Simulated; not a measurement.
# Angle-resolved view of monolayer T-PtS2, part 3 of 3

Aim: the bands that angle-resolved photoemission would see on monolayer T-PtS2, and the vacuum level. Spin–orbit coupling is left out of the bands unless a step names it.

DFT, PBEsol, plane-wave PAW, default files, scalar-relativistic.

So far, gap on the k-mesh (eV): step 2 (the crystal that the slab is cut from) 0.778.

## (4) Other settings: hamiltonian.hubbard

This step: DFT, PBEsol, plane-wave PAW, default files, scalar-relativistic; changed: hamiltonian.hubbard = {"sites": [{"species": "Pt", "l": "d", "u_eff": 3.0}], "double_counting": "amf"}.

Some settings are changed to see whether the read-outs move.

The input, input.yaml:

```yaml
crystal:
  lattice:
    - [3.5432000002, 0.0, 0.0]
    - [-1.7716000001, 3.0685012108, 0.0]
    - [0.0, 0.0, 17.2876152]
  atoms:
    - { symbol: S, position: [0.3333333333, 0.6666666667, 0.5699477986] }
    - { symbol: Pt, position: [0.0, 0.0, 0.5] }
    - { symbol: S, position: [0.6666666667, 0.3333333333, 0.4300522014] }
kpoints:
  mp_grid: { grid: [12, 12, 1] }
scf:
  occupations: { method: fermi_dirac, width: 0.02 }
  n_extra_bands: 8
hamiltonian:
  xc: pbesol
  pseudopotentials: { kind: paw }
  hubbard: { sites: [{ species: Pt, l: d, u_eff: 3.0 }], double_counting: amf }
output:
  forces: true
  write_potential: true
  volumetric_format: []
  dos:
    projected: true
    de: 0.05
    e_range: [-30, 12]
    method: { smearing: { sigma: 0.12, scheme: gaussian } }
```

Launch:

```
$ dft run input.yaml --threads 2 --pin off --max-ram 4096MiB --backend cpu --events-out ev --progress --plain --runs-dir out
```

Numbers of over 12 decimals in the logs are rounded to 6 here.

The program printed:

```text
S: projections on atomic orbitals take those of the free atom [Ne] 3s2 3p4, of charge +0.00 (hamiltonian.pseudopotentials.projection_atoms); the dataset's partial waves leave at most 1.6e-7 of an orbital's norm unspanned inside its sphere
Pt: projections on atomic orbitals take those of the free atom [Kr 4d10 4f14] 5s2 5p6 5d9 6s1, of charge +0.00 (hamiltonian.pseudopotentials.projection_atoms); the dataset's partial waves leave at most 9.1e-5 of an orbital's norm unspanned inside its sphere
[...]
Crystal: 3 atoms, lattice volume = 187.956 Å³
Basis set: ecut = 420 eV, 3639 PW (Γ), exchange–correlation on 48×48×240 points (8 copies of the dense FFT grid, shifted against one another)
Bands: 23, of which v1, the nominal top of the filled ones, is band 15 counted from 1 (14 counted from 0)
Symmetry: 12 space group operations
[...]
k-points: 19 of 144
[...]
SCF iter   1: F=—  HF=-14156.182880 eV  |F-HF|=—  |Δ(HF+E_count)|=         —  Δρ=5.70e-2  dr2=6.87e0  ethr=3.10e-3  ⟨swp⟩=8.7  Hψ=2798  notcnv=0
[...]
SCF iter   9: F=-14155.168370 eV  HF=-14155.168370 eV  |F-HF|=6.73e-9  |Δ(HF+E_count)|=   2.51e-7  Δρ=2.25e-6  dr2=1.03e-8  ethr=3.33e-10  ⟨swp⟩=17.7  Hψ=4103  notcnv=0
SCF 1 converged in 9 iterations: F = -14155.168370 eV  dr2 = 1.03e-8
[...]
SCF converged after 9 iterations
Free energy (F): -14155.168370 eV
[...]
Internal energy: -14155.168370 eV  (E = F + TS)
E sigma→0 (E₀):  -14155.168370 eV
Fermi energy:    -0.665817 eV
[...]
DFT+U double counting: amf (around mean field; hamiltonian.hubbard.double_counting)
--- Forces (eV/Å), atoms counted from 1 ---
  atom   1  S     -0.00000000    -0.00000000     0.16148915
  atom   2  Pt     0.00000000    -0.00000000     0.00000000
  atom   3  S      0.00000000     0.00000000    -0.16148915
  max |Σ_I F_I| component: 6.94e-18 eV/Å
--- Band table (eV; the first three rows and the last of 19) ---
  k-point 0: bands = [... 11 lower, -2.6350, -2.2702, -1.8800, -1.8800, 1.8223, 1.8223, 3.9246, 4.1052, ... 4 higher]
  k-point 1: bands = [... 11 lower, -2.9855, -2.1267, -1.8601, -1.7866, 1.3613, 1.6982, 4.1339, 4.4037, ... 4 higher]
  k-point 2: bands = [... 11 lower, -3.5646, -1.8946, -1.8376, -1.7919, 0.5850, 1.4736, 4.6151, 4.8589, ... 4 higher]
  k-point 18: bands = [... 11 lower, -4.7570, -3.9259, -2.6025, -2.6025, 0.7119, 0.7119, 5.3637, 7.4350, ... 4 higher]
Occupation matrices written to <dir>
```

Wall time 2 s (2 threads of AMD EPYC 9R45, shared host); peak memory 0.51 GiB.

Numbers from this step:

| Property | Result |
| --- | --- |
| free energy | -14155.1684 eV |
| Fermi energy | -0.6658 eV |
| gap on the k-mesh | 1.951 eV |
| share of occupied states in no projected shell | 0.0108 of the occupied states in the window |
| ionisation potential, upper face | 6.451 eV |
| upper vacuum level less the lowest empty level (Kohn–Sham affinity) | 4.500 eV |
| ionisation potential, lower face | 6.451 eV |

This run's widths, added to any smearing of the DOS itself: Gaussian 0.35 eV, Lorentzian 0.2 eV plus 0.08 an eV of depth. The intensity by binding energy, zero at the valence-band maximum; values in % of the maximum within 13 eV:

```tsv
binding energy (eV)	40.8 eV	150 eV	1486.7 eV	5414.7 eV
-1	2.30	3.78	2.59	2.36
0	19.7	66.1	24.8	18.9
1	40.5	75.1	45.5	40.2
2	44.9	49.7	48.0	46.4
3	67.9	39.2	67.3	68.2
4	90.1	64.4	90.7	90.4
5	82.5	66.6	84.1	83.3
6	44.1	39.8	45.9	45.5
7	10.5	10.7	11.4	11.4
8	3.75	4.32	4.55	4.49
9	2.49	3.89	3.71	3.64
10	2.62	5.86	5.08	4.94
11	5.50	16.0	13.1	12.7
12	16.7	52.2	42.3	40.8
13	8.61	30.2	23.7	23.5
14	3.51	13.6	10.5	10.8
15	1.48	4.96	3.94	4.00
```

Spectra as before, but with a recipe of its own (widths, and in some runs the light), which changes peak heights and what is resolved: Gaussian 0.35 eV, Lorentzian 0.2 eV plus 0.08 times the binding energy, linear light, analyser at 0°, emission 0° from the normal, Fermi edge at 77 K; some photon energies differ too.

The two runs compared:

```tsv
quantity	this run	base run	difference
ionisation potential, upper face (eV)	6.4513	6.3439	0.107
upper vacuum level less the lowest empty level (Kohn–Sham affinity) (eV)	4.5002	4.5724	-0.0722
gap on the k-mesh (eV)	1.9511	1.7715	0.180
```

One result that differs is the gap on the k-mesh, 1.95 eV against 1.77 eV.

The ionisation potential, upper vacuum level less the lowest empty level (Kohn–Sham affinity) and gap on the k-mesh move by 0.18 eV at most against the base run.

## (5) Outcome

* ionisation potential: 6.34 eV
* electron affinity (Kohn–Sham): 4.57 eV

In words: The valence top of monolayer T-PtS2 lies 6.34 eV below the vacuum and the lowest empty level 4.57 eV. The gap on the path is indirect, from a point between K and Γ to a point between Γ and M. The scalar-relativistic gap is 0.99 eV wider than in the crystal as given, the usual direction, since the bands that disperse along the stacking narrow in few sheets; relaxation of the sheet may add to it. At 1486.7 eV the valence spectrum has its highest listed peaks within 13 eV at 0.5 eV (Pt 5d), 1.1 eV (Pt 5d), 2.2 eV (Pt 5d), 3.7 eV (Pt 5d) and 5.4 eV (Pt 5d). The shell named is the one with most of the intensity, cross sections included, not always the one with most states there. The in-plane lattice is the parent's, not this functional's own, and band edges are sensitive to such strain. Spin–orbit coupling is left out, which matters for the heavy atoms here. The affinity uses the Kohn–Sham gap, which is too small, so the true affinity is lower and the true ionisation potential usually higher.

[Logs are printed without paths, hosts, clocks, repeated set-up lines and the standing remarks that a program may print on its own settings, such as how far it seeks lower states.]

[Hosts, paths, dates, database ids (printed as entryN), source tags and the programs' standing remarks are cut or masked in the printed files.]

[Maps of the electrostatic potential energy from the program leave out the sawtooth potential of an applied field or a dipole correction, so their vacuum need not be flat; work functions include it.]
